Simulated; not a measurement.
# GdSi2: exchange against strain, a fit and a prediction

How does one exchange coupling of GdSi2 follow strain? One row of the series is withheld as a test of the fit.

Calculated with an electronic-structure code; LDA with U = 6 eV on Gd f; plane-wave spin-polarised DFT, collinear, default PAW files, exchange couplings from one run's states.

**1. The structure**

It takes space group P6/mmm (No. 191, hexagonal). Conventional cell: a = 4.059 Å, b = 4.059 Å, c = 4.071 Å, α = 90.00°, β = 90.00°, γ = 120.00°. Gd has 12 Si at 3.10 Å nearest. Nearest to Si lie 3 Si at 2.34 Å and 6 Gd at 3.10 Å. Farther neighbours are not listed.

**2. The reference run**

input.yaml

```yaml
crystal:
  lattice:
    - [4.0593057695, 0.0, 0.0]
    - [-2.0296528848, 3.5154619181, 0.0]
    - [0.0, 0.0, 8.1429925]
  atoms:
    - { symbol: Gd, position: [0.0, 0.0, 0.0], spin: 7.1 }
    - { symbol: Gd, position: [0.0, 0.0, 0.5], spin: -7.1 }
    - { symbol: Si, position: [0.66666667, 0.33333333, 0.25] }
    - { symbol: Si, position: [0.66666667, 0.33333333, 0.75] }
    - { symbol: Si, position: [0.33333333, 0.66666667, 0.25] }
    - { symbol: Si, position: [0.33333333, 0.66666667, 0.75] }
magnetization:
  spin_polarized: true
kpoints:
  mp_grid: { grid: [12, 12, 5] }
  band_path:
    path:
      - [0.0, 0.0, 0.0]
      - [0.5, 0.0, 0.0]
      - [0.3333333333, 0.3333333333, 0.0]
      - [0.0, 0.0, 0.0]
      - [0.0, 0.0, 0.5]
      - [0.5, 0.0, 0.5]
      - [0.3333333333, 0.3333333333, 0.5]
    npoints: 11
hamiltonian:
  xc: lda
  hubbard:
    sites: [{ species: Gd, l: f, u_eff: 6.0 }]
    projectors: ortho-atomic
scf:
  occupations: { method: fermi_dirac, width: 0.1 }
  lower_state_search: "off"
output:
  write_bands: true
  eigenstates:
    nscf_kmesh: { grid: [12, 12, 5] }
    top_band: c78
    exchange_couplings: { magnetic: [{ species: Gd }] }
checkpoint:
  read: ground.run
```

Launch:

```console
dft run input.yaml --threads 4 --pin off --max-ram 8192MiB --backend cpu --events-out ev --progress --plain --runs-dir out
```

Numbers of over 12 decimals in the logs are rounded to 6 here.

What it wrote:

```text
[...]
k-point 1 ↑: bands = [... 22 lower, 9.6146, 11.1637, 11.2091, 11.2091, 11.3864, 11.8583, 12.9035, 12.9035, ... 10 higher]
  k-point 2 ↑: bands = [... 22 lower, 9.3598, 11.3254, 11.5385, 11.5385, 11.6046, 12.2143, 12.2143, 12.3244, ... 10 higher]
  k-point 56 ↓: bands = [... 22 lower, 9.6513, 9.9353, 9.9353, 13.9438, 14.1403, 14.1403, 14.4118, 14.6634, ... 10 higher]
Occupation matrices written to <dir>
[key lines of the parts left out:]
SCF converged after 2 iterations
Magnetization: -0.0000 μB (26.0000 up, 26.0000 down)
Free energy (F): -20691.624898 eV
Fermi energy:    12.200028 eV
```

It took 8 min on 4 threads of Arm Neoverse V2, shared host; peak memory 3.1 GiB.

The state is antiferromagnetic, the couplings are taken by the formula for constrained moments, and E = −Σ J_ij e_i·e_j over ordered pairs of unit vectors. The series follows the Gd–Gd pairs at 4.07 Å that are the strongest in this run. The other runs scale the cell and the atoms with it by 1 + ε, without relaxing, and converge the same order anew.

**3. The series**

| strain ε (%) | J (meV) | mean-field temperature (K) | largest moment (μB) | cheapest rotation on the mesh | gap |
| --- | --- | --- | --- | --- | --- |
| -4 | -1.016 | 155 | 7.09 | not negative | none |
| -2 | ? | ? | ? | ? | ? |
| 0 | -0.8197 | 121 | 7.12 | not negative | none |
| +2 | -0.726 | 111 | 7.13 | not negative | none |

The cheapest rotation is the lowest energy of a small turn of the moments; a negative one marks a state that is not the lowest by its couplings. Wanted: J at strain ε = -2 %.

**4. The fit**

J is a net of several terms, and no law is assured; as a first guess try a power of the distance, |J| ∝ d^(−n), a straight line of ln|J| against ln(1 + ε): ln|J| = a + b ln(1 + ε), with n = −b.

| x = ln(1 + ε) | y = ln\|J\| | x − x̄ | y − ȳ | fit |
| --- | --- | --- | --- | --- |
| -0.04082 | 0.01587 | -0.0338 | 0.184 | 0.01830 |
| 0 | -0.1988 | 0.00701 | -0.0311 | -0.2063 |
| 0.01980 | -0.3202 | 0.0268 | -0.152 | -0.3152 |

With x̄ = -0.007006 and ȳ = -0.1677, least squares gives b = Σ(x − x̄)(y − ȳ)/Σ(x − x̄)² = -5.501 and a = ȳ − b x̄ = -0.2063. At x = -0.02020 the line gives y = -0.09512, so J = -0.909 meV.

**5. Outcome**

- J predicted by the fit: -0.909 meV
- J of the withheld run: -0.919 meV
- mean-field temperature of the withheld run: 136 K
- largest moment of the withheld run: 7.10 μB
- its cheapest rotation and gap: not negative, none

**Reading.** The fit predicts -0.909 meV, and the withheld run gave -0.919 meV: a miss of 1.0 %. The line holds the rows used within 1 % of J. The mean exponent is n = 5.5; between neighbouring rows it runs from 5.3 to 6.1.

**Limits.** Leaving out the upper third of the empty bands moves the rigid couplings by up to 6.7 % in these runs, a measure of how firm the rows are. Computed site moments are counted inside spheres whose size follows the cell. Atoms were strained with the cell and not relaxed. Couplings of f moments are uncertain: rigid ones can be several times the constrained ones, and both can miss. Temperatures are mean-field values for classical spins, which lie above the model's own transition. Against total energies, these couplings put the other orders at 11 meV («antiferro q=(0,1/2,0) +−», self-consistent 12), 13 meV («antiferro q=(0,1/2,1/2) +−», self-consistent 15) and 23 meV («ferro +», self-consistent 24) a magnetic atom above «antiferro q=(0,0,1/2) +−» (free energies at a smearing of 0.1 eV; pairs out to 10.8 Å, the last 1 Å of which moves the sums by up to 0.86 meV; q in fractions of the reciprocal vectors of the smallest cell). The cell is a computed entry of a database, at its computed volume; whether it is the phase that this substance takes at low temperature was not checked, so the results belong to this structure alone. Left out of this account: 1 Monte Carlo run that failed a check (kept pairs that miss the full mean field or do not join the spins in all directions, a cold end out of equilibrium, or a doubtful anisotropy). The program's own search for lower states was off in the run that this rests on. The 4f shell is half filled, so it carries no orbital moment to first order.

[Logs and program files are shortened in this print: banners, set-up blocks, solver, clock and traceback lines can be left out without a mark of their own.]

[Logs are printed without paths, hosts, clocks, repeated set-up lines and the standing remarks that a program may print on its own settings, such as how far it seeks lower states.]

[Hosts, paths, dates, database ids (printed as entryN), source tags and the programs' standing remarks are cut or masked in the printed files.]

[Where a cell is said to come from a database of computed structures, the database is the Materials Project.]
